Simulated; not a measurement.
# Phonons of Sr3SnO (Pm-3m) against volume

Aim: how the phonons of Sr3SnO (Pm-3m) shift with volume, and the thermal expansion that follows.

Calculated with an electronic-structure code; DFT PBEsol, scalar-relativistic, plane waves, PAW; PAW set soft_1.

## Step 1: Set-up

Symmetry: Pm-3m, No. 221, cubic system. The conventional cell has a = 5.092 Å, b = 5.092 Å, c = 5.092 Å, α = 90.00°, β = 90.00°, γ = 90.00°. Nearest to Sr lie 2 O at 2.55 Å. Nearest to Sn lie 12 Sr at 3.60 Å. Nearest to O lie 6 Sr at 2.55 Å. Farther neighbours and most contacts between anions are not listed.

## Step 2: Response at finite wavevector

The cell comes from relaxations at this level that are not shown. Stability and thermal properties need the whole zone. Linear response on a 2×2×2 q mesh gives force constants as far as a supercell of that size would.

Contents of input.yaml:

```yaml
crystal:
  lattice:
    - [5.0921117867, 0.0, 0.0]
    - [0.0, 5.0921117867, 0.0]
    - [0.0, 0.0, 5.0921117867]
  atoms:
    - { symbol: Sr, position: [0.0, 0.5, 0.5] }
    - { symbol: Sr, position: [0.5, 0.0, 0.5] }
    - { symbol: Sr, position: [0.5, 0.5, 0.0] }
    - { symbol: Sn, position: [0.0, 0.0, 0.0] }
    - { symbol: O, position: [0.5, 0.5, 0.5] }
kpoints:
  mp_grid: { grid: [8, 8, 8] }
hamiltonian:
  xc: pbesol
  pseudopotentials: { kind: paw, paw: { folder: soft_1 }, xc_functional: pbe }
scf:
  occupations: { method: methfessel_paxton, width: 0.2 }
output:
  eigenvalues: true
phonons:
  method: dfpt
  qmesh: [2, 2, 2]
  temperatures: { t_max: 1000, t_step: 50 }
  qpath:
    path:
      - [[0.0, 0.0, 0.0], [0.0, 0.5, 0.0], [0.5, 0.5, 0.0], [0.0, 0.0, 0.0], [0.5, 0.5, 0.5], [0.0, 0.5, 0.0]]
      - [[0.5, 0.5, 0.5], [0.5, 0.5, 0.0]]
    npoints: 10
```

Started as:

```
dft run input.yaml --threads 4 --pin off --max-ram 10240MiB --backend cpu --events-out ev --progress --plain --runs-dir out
```

Numbers of over 12 decimals in the logs are rounded to 6 here.

The program printed:

```text
Engine: dft, aarch64-unknown-linux-gnu
Pseudopotentials: kind: paw
Pseudopotential: Sr, paw, valence charge 10, recommended cutoff 420 eV (normal), soft_1/Sr.paw
Pseudopotential: Sn, paw, valence charge 14, recommended cutoff 420 eV (normal), soft_1/Sn.paw
Pseudopotential: O, paw, valence charge 6, recommended cutoff 420 eV (normal), soft_1/O.paw
Functional definition: PBEsol
  exchange = pbesol_x
  correlation = pbesol_c
Crystal: 5 atoms, lattice volume = 132.036 Å³
Basis set: ecut = 420 eV, 2553 PW (Γ), exchange–correlation on 72×72×72 points (8 copies of the dense FFT grid, shifted against one another)
Bands: 30, of which v1, the nominal top of the filled ones, is band 25 counted from 1 (24 counted from 0)
Symmetry: 48 space group operations
k-points: 35 of 512
Non-local potential: Sr, projectors of the file, l = 0: 3, l = 1: 2, l = 2: 2
Non-local potential: Sn, projectors of the file, l = 0: 2, l = 1: 2, l = 2: 2, l = 3: 1
Non-local potential: O, projectors of the file, l = 0: 2, l = 1: 2, l = 2: 1
PAW form: soft (Blöchl's): semilocal exchange-correlation on the pseudo side does not see the compensation charge
PAW frozen core: Sr, regenerated for the run's functional, and the local potential with it (the file was generated under x = pbe(κ = 0.804, μ = 0.219515), c = pbe(β = 0.066725))
PAW frozen core: Sn, regenerated for the run's functional, and the local potential with it (the file was generated under x = pbe(κ = 0.804, μ = 0.219515), c = pbe(β = 0.066725))
PAW frozen core: O, regenerated for the run's functional, and the local potential with it (the file was generated under x = pbe(κ = 0.804, μ = 0.219515), c = pbe(β = 0.066725))
PAW one-centre angular grid: Sr, 110 points (default); XC on 64 Gauss nodes
PAW one-centre angular grid: Sn, 590 points (default); XC on 64 Gauss nodes
PAW one-centre angular grid: O, 110 points (default); XC on 64 Gauss nodes
Initial density: superposition of atomic densities (chi_scale 0.1, normalization cell, long waves kept (reshape's long-wave potential 0.00 eV rms))
Initial wavefunctions: pseudopotential atomic-orbital guess
Functional: x = pbesol(κ = 0.804, μ = 0.123457), c = pbesol(β = 0.046)
SCF iter   1: F=—  HF=-16995.416579 eV  |F-HF|=—  |Δ(HF+E_count)|=         —  Δρ=1.04e-1  dr2=1.53e1  ethr=3.10e-3  ⟨swp⟩=10.3  Hψ=13861  notcnv=0
automatic band count: the SCF goes on with 35 bands, as 30 were too few: they end inside the smearing window of the response
preconditioner: auto → Kerker (q_TF=auto, 2.321 Å⁻¹)  [metal: Δε(μ)=0.126 eV  Ē_g=15.987 eV  σ=0.200 eV  W_gap=0.43  n_scr=26 (ndim 8)  ℏωp=21.4 eV  f_vac=0.000  D(μ)=0.33/eV (n_scr^D=0)]
SCF iter   2: F=—  HF=-16993.083804 eV  |F-HF|=—  |Δ(HF+E_count)|=    2.33e0  S|Δr|=    0.00e0  Δρ=3.31e-2  dr2=2.04e0  ethr=3.10e-3  ⟨swp⟩=3.0  Hψ=2699  notcnv=0  defer=134
preconditioner: auto → Resta (q_TF=auto, 2.321 Å⁻¹)  ε∞=2.7  [insulator: Δε(μ)=0.260 eV  Ē_g=16.380 eV  σ=0.200 eV  W_gap=0.67  n_scr=26 (ndim 8)  ℏωp=21.4 eV  f_vac=0.000  D(μ)=0.26/eV (n_scr^D=0)  ε∞_Penn≈2.7]
SCF iter   3: F=—  HF=-16992.752742 eV  |F-HF|=—  |Δ(HF+E_count)|=   3.31e-1  S|Δr|=    0.00e0  Δρ=7.17e-3  dr2=1.44e-1  ethr=3.10e-3  ⟨swp⟩=2.3  Hψ=1755  notcnv=0  defer=138
SCF iter   4: F=—  HF=-16992.720731 eV  |F-HF|=—  |Δ(HF+E_count)|=   3.20e-2  S|Δr|=    0.00e0  Δρ=1.64e-3  dr2=3.13e-3  ethr=2.88e-4  ⟨swp⟩=2.3  Hψ=2080  notcnv=0  defer=137
SCF iter   5: F=—  HF=-16992.720468 eV  |F-HF|=—  |Δ(HF+E_count)|=   2.63e-4  S|Δr|=    0.00e0  Δρ=4.42e-4  dr2=2.26e-4  ethr=6.27e-6  ⟨swp⟩=2.1  Hψ=1963  notcnv=0  defer=136
SCF iter   6: F=—  HF=-16992.720491 eV  |F-HF|=—  |Δ(HF+E_count)|=   2.25e-5  S|Δr|=    0.00e0  Δρ=1.33e-4  dr2=3.15e-5  ethr=4.51e-7  ⟨swp⟩=2.0  Hψ=1860  notcnv=0  defer=136
SCF iter   7: F=—  HF=-16992.720485 eV  |F-HF|=—  |Δ(HF+E_count)|=   5.35e-6  S|Δr|=    0.00e0  Δρ=3.00e-5  dr2=1.44e-6  ethr=6.30e-8  ⟨swp⟩=2.0  Hψ=1856  notcnv=0  defer=136
SCF iter   8: F=—  HF=-16992.720488 eV  |F-HF|=—  |Δ(HF+E_count)|=   2.29e-6  S|Δr|=    0.00e0  Δρ=6.97e-6  dr2=9.82e-8  ethr=2.89e-9  ⟨swp⟩=2.1  Hψ=1326  notcnv=0  defer=136
SCF iter   9: F=—  HF=-16992.720488 eV  |F-HF|=—  |Δ(HF+E_count)|=   2.48e-9  S|Δr|=    0.00e0  Δρ=1.04e-6  dr2=1.46e-9  ethr=1.96e-10  ⟨swp⟩=2.0  Hψ=1362  notcnv=0  defer=136
SCF iter  10: F=—  HF=-16992.720488 eV  |F-HF|=—  |Δ(HF+E_count)|=  5.13e-10  S|Δr|=    0.00e0  Δρ=1.70e-7  dr2=2.63e-11  ethr=2.93e-12  ⟨swp⟩=2.1  Hψ=1953  notcnv=0  defer=136
[...]
SCF 1 converged in 11 iterations: F = -16992.720488 eV  dr2 = 5.37e-12
  greatest PAW one-centre occupation: 0.990 electrons in one spin orbital (limit 2), on the Sn atom at site 3 (counted from 0), in its partial waves of l = 2
Initial density: read from a saved state, or passed on in memory by an earlier SCF of this step, an earlier step, the calling program or the single point that the run made first
iter 1 solved again at ethr=1.13e-6 eV; its pass at ethr=3.10e-3 eV (dr2=5.64e-4 eV) is discarded
SCF iter   1: F=—  HF=-16992.720487 eV  |F-HF|=—  |Δ(HF+E_count)|=         —  Δρ=2.61e-6  dr2=3.29e-9  ethr=1.13e-6  ⟨swp⟩=4.5  Hψ=9257  notcnv=0
eigensolver tolerance schedule: the retry pair's looser diagonalisation over-reported the residual by 171538.56 of it (diagonalisation noise at an unbounded share of the residual, at the tolerance the schedule requests for it); recorded, not acted on — ethr = c·dr2/N_el stays at c = 1.0e-1
preconditioner: auto → Kerker (q_TF=auto, 2.321 Å⁻¹)  [metal: Δε(μ)=0.134 eV  Ē_g=15.595 eV  σ=0.200 eV  W_gap=0.50  n_scr=26 (ndim 8)  ℏωp=21.4 eV  f_vac=0.000  D(μ)=0.21/eV (n_scr^D=0)]
SCF iter   2: F=—  HF=-16992.720488 eV  |F-HF|=—  |Δ(HF+E_count)|=   4.04e-7  S|Δr|=    0.00e0  Δρ=1.25e-6  dr2=7.02e-10  ethr=6.57e-12  ⟨swp⟩=5.0  Hψ=3736  notcnv=0
SCF iter   3: F=—  HF=-16992.720488 eV  |F-HF|=—  |Δ(HF+E_count)|=  6.55e-11  S|Δr|=    0.00e0  Δρ=7.91e-7  dr2=2.53e-10  ethr=1.40e-12  ⟨swp⟩=2.0  Hψ=1155  notcnv=0
SCF iter   4: F=—  HF=-16992.720488 eV  |F-HF|=—  |Δ(HF+E_count)|=  3.64e-12  S|Δr|=    0.00e0  Δρ=5.75e-7  dr2=1.44e-10  ethr=1.00e-12  ⟨swp⟩=1.0  Hψ=1050  notcnv=0
SCF iter   5: F=—  HF=-16992.720488 eV  |F-HF|=—  |Δ(HF+E_count)|=    0.00e0  S|Δr|=    0.00e0  Δρ=3.68e-7  dr2=6.48e-11  ethr=1.00e-12  ⟨swp⟩=1.0  Hψ=1050  notcnv=0
SCF iter   6: F=—  HF=-16992.720488 eV  |F-HF|=—  |Δ(HF+E_count)|=  7.28e-12  S|Δr|=    0.00e0  Δρ=3.04e-7  dr2=4.48e-11  ethr=1.00e-12  ⟨swp⟩=1.0  Hψ=1050  notcnv=0
SCF iter   7: F=—  HF=-16992.720488 eV  |F-HF|=—  |Δ(HF+E_count)|=    0.00e0  S|Δr|=    0.00e0  Δρ=2.66e-7  dr2=3.42e-11  ethr=1.00e-12  ⟨swp⟩=1.0  Hψ=1050  notcnv=0
SCF iter   8: F=—  HF=-16992.720488 eV  |F-HF|=—  |Δ(HF+E_count)|=  3.64e-12  S|Δr|=    0.00e0  Δρ=1.87e-7  dr2=1.68e-11  ethr=1.00e-12  ⟨swp⟩=1.0  Hψ=1050  notcnv=0
SCF iter   9: F=-16992.720488 eV  HF=-16992.720488 eV  |F-HF|=1.09e-11  |Δ(HF+E_count)|=    0.00e0  S|Δr|=    0.00e0  Δρ=9.34e-8  dr2=4.31e-12  ethr=1.00e-12  ⟨swp⟩=2.4  Hψ=2149  notcnv=0
SCF 2 converged in 9 iterations: F = -16992.720488 eV  dr2 = 4.31e-12
phonons: the bands overlap, so this run is a metal and interpolates without the dipole-dipole term. If the crystal is really an insulator or semiconductor, its LO-TO splitting is missing
NSCF: frozen V_eff on 35 k-points
NSCF: frozen V_eff on 125 k-points
DFPT response loops at q = (0, 0, 0) (fractional): preconditioner auto → Kerker (q_TF=auto, 2.321 Å⁻¹) (partly filled bands, converged f_vac=0.000); β = 1.00, the filter's whole step (`scf.mixing.beta` (0.50) is not read by the response loops under this deck's `scf.mixing.preconditioner`; to damp them name `kerker` or `kerker_dos`, under which they read `scf.mixing.beta`, and type it under 1.00, their step now; both keys bind the ground state too); Broyden in place of MSR1
NSCF: frozen V_eff on 250 k-points
DFPT response loops at q = (0, 0, -0.5) (fractional): mixed as the last ones told, above
NSCF: frozen V_eff on 250 k-points
DFPT response loops at q = (0, -0.5, -0.5) (fractional): mixed as the last ones told, above
NSCF: frozen V_eff on 250 k-points
DFPT response loops at q = (-0.5, -0.5, -0.5) (fractional): mixed as the last ones told, above
SCF converged after 11 iterations
Stability not checked: this state was not tested for a lower state beside it, because cold or Methfessel-Paxton smearing, or corrected tetrahedra, fill the levels in a way that the test cannot read (fill_not_monotonic; see scf.lower_state_search)
Free energy (F): -16992.720488 eV
Harris-Foulkes:  -16992.720488 eV  (|F-HF|=0.00e0)
Internal energy: -16992.720923 eV  (E = F + TS)
E sigma→0 (E₀):  -16992.720597 eV
Entropy (-TS):   0.000436 eV (0.087 meV/atom)
Fermi energy:    9.436615 eV
--- Per-component energies (eV) ---
  E_band       = -345.987746
  E_kinetic    = 1039.128112
  E_local      = -3415.690859  (includes V_loc(G=0)·N_el)
  E_nonlocal   = 902.007995
  E_hartree    = 1132.863088
  E_xc         = -719.054985
  E_vxc        = -640.567143  (∫ρ·V_xc dr)
  E_paw        = -12373.114478  (= ΣΔE_a)
  E_vpaw       = -496.593081  (= ΣTr[D̂ρ^β])
  E_aug_tail   = 0.001010  (compensation charges beyond the density's cutoff)
  E_ewald      = -3559.583978
  E_core_change = 0.723171  (= ΣΔE_core)
  E_smearing   = 0.000436  (= −TS)
  E_closure    = -0.000000  (closes the sum)
  Σ components = -16992.720488   (vs F -16992.720488, Δ=0.00e0)
--- Band table (eV; the first three rows and the last of 35) ---
  k-point 0: bands = [... 21 lower, 5.9771, 9.3269, 9.3269, 9.6386, 9.6386, 9.6386, 10.0568, 10.0568, ... 6 higher]
  k-point 1: bands = [... 21 lower, 5.9567, 8.5291, 9.3188, 9.3188, 9.4611, 10.0049, 10.1121, 10.4973, ... 6 higher]
  k-point 2: bands = [... 21 lower, 5.9092, 7.5666, 8.9710, 8.9710, 9.8388, 10.2648, 10.4628, 11.2097, ... 6 higher]
  k-point 34: bands = [... 21 lower, 4.4915, 8.4801, 8.4801, 8.4801, 10.3832, 10.3832, 10.3832, 12.3640, ... 6 higher]
--- Phonons (Γ-DFPT): 4 representative perturbations + reference (Σ response iterations 12) ---
  ASR residual: 9.331e-5 → 0.000e0 eV/Å²; symmetrization residual: 3.541e-6 eV/Å²
  ASR residual per site (eV/Å²): 7.33e-5 7.33e-5 7.33e-5 1.57e-5 9.33e-5
  Γ frequencies (cm⁻¹): 0.00 0.00 0.00 85.45 85.45 85.45 85.47 85.47 85.47 160.42 160.42 160.42 246.74 246.74 246.74
--- Phonons (arbitrary-q DFPT): 4 irreducible q on the 2×2×2 mesh ---
  q = [0.0000, 0.0000, 0.0000] (star 1, of the zone-centre solve; hermiticity 1.18e-6, symmetrization 1.60e-12): -0.00 0.00 0.00 85.45 85.45 85.45 85.47 85.47 85.47 160.42 160.42 160.42 246.74 246.74 246.74
  q = [0.0000, 0.0000, -0.5000] (star 3, 9 solved perturbations in 975 linear systems a pass and spin channel, the states on 125 of 512 k-point pairs; hermiticity 1.00e-6, symmetrization 3.78e-8): 66.79 66.79 74.31 74.31 89.46 95.98 103.90 103.90 118.73 148.71 148.71 156.91 251.09 251.09 345.85
  q = [0.0000, -0.5000, -0.5000] (star 3, 9 solved perturbations in 975 linear systems a pass and spin channel, the states on 125 of 512 k-point pairs; hermiticity 1.58e-6, symmetrization 1.21e-13): 36.40 82.47 84.93 84.93 96.90 96.90 101.85 101.85 103.25 131.16 150.30 194.09 248.20 316.97 316.97
  q = [-0.5000, -0.5000, -0.5000] (star 1, 4 solved perturbations in 350 linear systems a pass and spin channel, the states on 125 of 512 k-point pairs; hermiticity 4.45e-7, symmetrization 3.46e-12): 29.80 29.80 29.80 87.73 87.73 87.73 103.46 103.46 138.84 138.84 138.84 218.04 324.06 324.06 324.06
  sum rule: each row above includes the acoustic sum rule's correction from the zone centre's row sums; it moved no ω² by more than (1.26 cm⁻¹)²
  mesh force constants: q→R imaginary residual 5.02e-18; ASR residual 9.331e-5 → 0.000e0 eV/Å²; symmetrization residual 5.329e-15 eV/Å²
  interpolated dispersion: 62 rows × 15 modes
  density of states and harmonic sums: on the 12×12×12 q-mesh, interpolated from the force constants of a 2×2×2 supercell (no non-analytic term)
  largest difference from the sums on the solved wave vectors: F 8.42e-2 eV, S 1.16e-4 and C_V 3.22e-5 eV/K
  zero-point energy: 0.129997 eV/cell   skipped modes (ω ≤ 0): 3   left out of the sums: 1.16e-4 of the cell's modes: C_V's classical limit lies that fraction below 3 k_B per atom; for a crystal, a wire or a layer, F and S can be off by more, and a phonons.interpolated_qmesh denser along its periods is the remedy for the sampling
```

It took 4.5 min on 4 threads of Arm Neoverse V2, shared host; peak memory 1.6 GiB; 18 min of CPU time.

This step gave:

- volume per atom: 26.41 Å³
- gap on the k-mesh: 0 eV
- sum-rule residual before enforcement: 9.33e-5 eV/Å²
- lowest frequency on the path: 0 cm⁻¹
- point group: m-3m
- highest frequency on the path or at a solved wavevector: 345.9 cm⁻¹
- mean frequency: 139.8 cm⁻¹
- Debye temperature (second moment): 302 K
- logarithmic mean frequency: 118.8 cm⁻¹
- highest optical mode at the zone centre (no LO-TO term): 246.7 cm⁻¹
- lowest optical zone-centre mode: 85.45 cm⁻¹
- lowest mode on the q mesh (acoustic modes at Γ apart): 29.8 cm⁻¹
- zero-point energy per atom: 26 meV
- heat capacity at 300 K: 23.76 J/(mol atoms K)
- vibrational entropy at 300 K: 39.58 J/(mol atoms K)
- edges of the widest gap between branches, on path and mesh: 218, 246.7 cm⁻¹

Frequencies (cm⁻¹) solved at each irreducible wavevector; negative means imaginary. Frequencies by wavevector, by row:

| q in reciprocal lattice units | star | mode 1 | mode 2 | mode 3 | mode 4 | mode 13 | mode 14 | mode 15 |
| --- | --- | --- | --- | --- | --- | --- | --- | --- |
| 0 0 0 | 1 | 0 | 0 | 0 | 85.5 | 246.7 | 246.7 | 246.7 |
| 0 0 -0.5 | 3 | 66.8 | 66.8 | 74.3 | 74.3 | 251.1 | 251.1 | 345.9 |
| 0 -0.5 -0.5 | 3 | 36.4 | 82.5 | 84.9 | 84.9 | 248.2 | 317 | 317 |
| -0.5 -0.5 -0.5 | 1 | 29.8 | 29.8 | 29.8 | 87.7 | 324.1 | 324.1 | 324.1 |

Symmetry leaves 4 wavevectors to solve. The lowest mode among them, the acoustic zeros apart, lies at q = (-0.5, -0.5, -0.5) and is real, 29.8 cm⁻¹.

## Step 3: Relaxing at another volume, volume ratio 0.97

The volume is scaled by 0.97 and held; symmetry leaves nothing to relax, so this is a single point. The modes can then be followed against volume.

input.yaml, the sections that differ from step 2:

```yaml
crystal:
  lattice:
    - [5.0406727973, 0.0, 0.0]
    - [0.0, 5.0406727973, 0.0]
    - [0.0, 0.0, 5.0406727973]
  atoms:
    - { symbol: Sr, position: [0.0, 0.5, 0.5] }
    - { symbol: Sr, position: [0.5, 0.0, 0.5] }
    - { symbol: Sr, position: [0.5, 0.5, 0.0] }
    - { symbol: Sn, position: [0.0, 0.0, 0.0] }
    - { symbol: O, position: [0.5, 0.5, 0.5] }
output:
  forces: true
  stress: true
  eigenvalues: true
# kpoints, hamiltonian, scf: as in step 2
# phonons: removed
```

The program printed:

```text
[...]
Crystal: 5 atoms, lattice volume = 128.075 Å³
Basis set: ecut = 420 eV, 2517 PW (Γ), exchange–correlation on 72×72×72 points (8 copies of the dense FFT grid, shifted against one another)
Bands: 30, of which v1, the nominal top of the filled ones, is band 25 counted from 1 (24 counted from 0)
Symmetry: 48 space group operations
[...]
k-points: 35 of 512
[...]
k-point 0: bands = [... 21 lower, 6.3064, 9.6454, 9.6454, 10.0169, 10.0169, 10.0169, 10.3672, 10.3672, ... 1 higher]
  k-point 1: bands = [... 21 lower, 6.2847, 8.8700, 9.6667, 9.6667, 9.7840, 10.3846, 10.4236, 10.8404, ... 1 higher]
  k-point 2: bands = [... 21 lower, 6.2345, 7.8948, 9.3061, 9.3061, 10.1739, 10.5793, 10.8619, 11.5747, ... 1 higher]
  k-point 34: bands = [... 21 lower, 4.7308, 8.8481, 8.8481, 8.8481, 10.7627, 10.7627, 10.7627, 12.7450, ... 1 higher]
[key lines of the parts left out:]
SCF converged after 8 iterations
Free energy (F): -16992.701391 eV
Fermi energy:    9.772067 eV
P = ⅓ Tr σ = 1.5876 GPa (15.876 kbar)
```

Wall time 2.2 s (4 threads); peak memory 0.47 GiB; 8.2 s of CPU time.

Numbers from this step:

| Quantity | Value |
| --- | --- |
| pressure | 1.588 GPa |
| volume per atom | 25.62 Å³ |

The run ends at a pressure of 1.59 GPa.

## Step 4: Phonons at the other volume, volume ratio 0.97

The phonons are repeated at this volume on the same k and q meshes.

Changes to input.yaml since step 3:

```diff
@@ -19,4 +19,11 @@
 output:
-  forces: true
-  stress: true
   eigenvalues: true
+phonons:
+  method: dfpt
+  qmesh: [2, 2, 2]
+  temperatures: { t_max: 1000, t_step: 50 }
+  qpath:
+    path:
+      - [[0.0, 0.0, 0.0], [0.0, 0.5, 0.0], [0.5, 0.5, 0.0], [0.0, 0.0, 0.0], [0.5, 0.5, 0.5], [0.0, 0.5, 0.0]]
+      - [[0.5, 0.5, 0.5], [0.5, 0.5, 0.0]]
+    npoints: 10
```

The program printed:

```text
[...]
Crystal: 5 atoms, lattice volume = 128.075 Å³
Basis set: ecut = 420 eV, 2517 PW (Γ), exchange–correlation on 72×72×72 points (8 copies of the dense FFT grid, shifted against one another)
Bands: 30, of which v1, the nominal top of the filled ones, is band 25 counted from 1 (24 counted from 0)
Symmetry: 48 space group operations
k-points: 35 of 512
[...]
SCF iter   1: F=—  HF=-16995.238786 eV  |F-HF|=—  |Δ(HF+E_count)|=         —  Δρ=1.01e-1  dr2=1.40e1  ethr=3.10e-3  ⟨swp⟩=9.9  Hψ=13764  notcnv=0
[...]
SCF iter  11: F=-16992.701391 eV  HF=-16992.701391 eV  |F-HF|=7.28e-12  |Δ(HF+E_count)|=  3.64e-12  S|Δr|=    0.00e0  Δρ=3.89e-8  dr2=1.65e-12  ethr=1.00e-12  ⟨swp⟩=16.0  Hψ=8191  notcnv=0
SCF 1 converged in 11 iterations: F = -16992.701391 eV  dr2 = 1.65e-12
[...]
SCF iter   9: F=-16992.701391 eV  HF=-16992.701391 eV  |F-HF|=7.28e-12  |Δ(HF+E_count)|=  3.64e-12  S|Δr|=    0.00e0  Δρ=9.27e-8  dr2=5.19e-12  ethr=1.00e-12  ⟨swp⟩=2.3  Hψ=2092  notcnv=0
SCF 2 converged in 9 iterations: F = -16992.701391 eV  dr2 = 5.19e-12
[...]
NSCF: frozen V_eff on 35 k-points
[...]
SCF converged after 11 iterations
[...]
Free energy (F): -16992.701391 eV
[...]
Internal energy: -16992.701712 eV  (E = F + TS)
E sigma→0 (E₀):  -16992.701471 eV
Entropy (-TS):   0.000322 eV (0.064 meV/atom)
Fermi energy:    9.772051 eV
[...]
--- Band table (eV; the first three rows and the last of 35) ---
  k-point 0: bands = [... 21 lower, 6.3064, 9.6454, 9.6454, 10.0169, 10.0169, 10.0169, 10.3672, 10.3672, ... 6 higher]
  k-point 1: bands = [... 21 lower, 6.2847, 8.8700, 9.6667, 9.6667, 9.7840, 10.3846, 10.4236, 10.8404, ... 6 higher]
  k-point 2: bands = [... 21 lower, 6.2344, 7.8948, 9.3061, 9.3061, 10.1739, 10.5793, 10.8619, 11.5746, ... 6 higher]
  k-point 34: bands = [... 21 lower, 4.7307, 8.8481, 8.8481, 8.8481, 10.7627, 10.7627, 10.7627, 12.7450, ... 6 higher]
[...]
ASR residual: 4.546e-5 → 0.000e0 eV/Å²; symmetrization residual: 3.914e-6 eV/Å²
  ASR residual per site (eV/Å²): 3.94e-5 3.94e-5 3.94e-5 2.26e-5 4.55e-5
[...]
--- Phonons (arbitrary-q DFPT): 4 irreducible q on the 2×2×2 mesh ---
[...]
interpolated dispersion: 62 rows × 15 modes
[...]
```

Run time: 4.5 min. Hardware: 4 threads; peak memory 1.5 GiB; 17 min of CPU time.

Numbers from this step:

* sum-rule residual before enforcement: 4.55e-5 eV/Å²
* highest frequency on the path or at a solved wavevector: 360.1 cm⁻¹
* mean frequency: 146.6 cm⁻¹
* Debye temperature (second moment): 317 K
* logarithmic mean frequency: 124.3 cm⁻¹
* highest optical mode at the zone centre (no LO-TO term): 263.1 cm⁻¹
* lowest optical zone-centre mode: 86.71 cm⁻¹
* lowest mode on the q mesh (acoustic modes at Γ apart): 32.23 cm⁻¹
* zero-point energy per atom: 27.27 meV
* heat capacity at 300 K: 23.65 J/(mol atoms K)
* vibrational entropy at 300 K: 38.51 J/(mol atoms K)
* edges of the widest gap between branches, on path and mesh: 226.6, 263 cm⁻¹

Frequencies (cm⁻¹) solved at each irreducible wavevector; negative means imaginary. Frequencies by wavevector, by row:

| q in reciprocal lattice units | star | mode 1 | mode 2 | mode 3 | mode 4 | mode 13 | mode 14 | mode 15 |
| --- | --- | --- | --- | --- | --- | --- | --- | --- |
| 0 0 0 | 1 | 0 | 0 | 0 | 86.7 | 263.1 | 263.1 | 263.1 |
| 0 0 -0.5 | 3 | 69.6 | 69.6 | 76.6 | 76.6 | 268 | 268 | 360.1 |
| 0 -0.5 -0.5 | 3 | 39.6 | 87.5 | 87.5 | 87.5 | 266.8 | 334.1 | 334.1 |
| -0.5 -0.5 -0.5 | 1 | 32.2 | 32.2 | 32.2 | 91.1 | 341.2 | 341.2 | 341.2 |

The highest optical mode at the zone centre (no LO-TO term) is 263.1 cm⁻¹, +16.3 cm⁻¹ against the base run.

(Part 1 of 2 ends here.)

[Logs are printed without paths, hosts, clocks, repeated set-up lines and the standing remarks that a program may print on its own settings, such as how far it seeks lower states.]

[Hosts, paths, dates, database ids (printed as entryN), source tags and the programs' standing remarks are cut or masked in the printed files.]
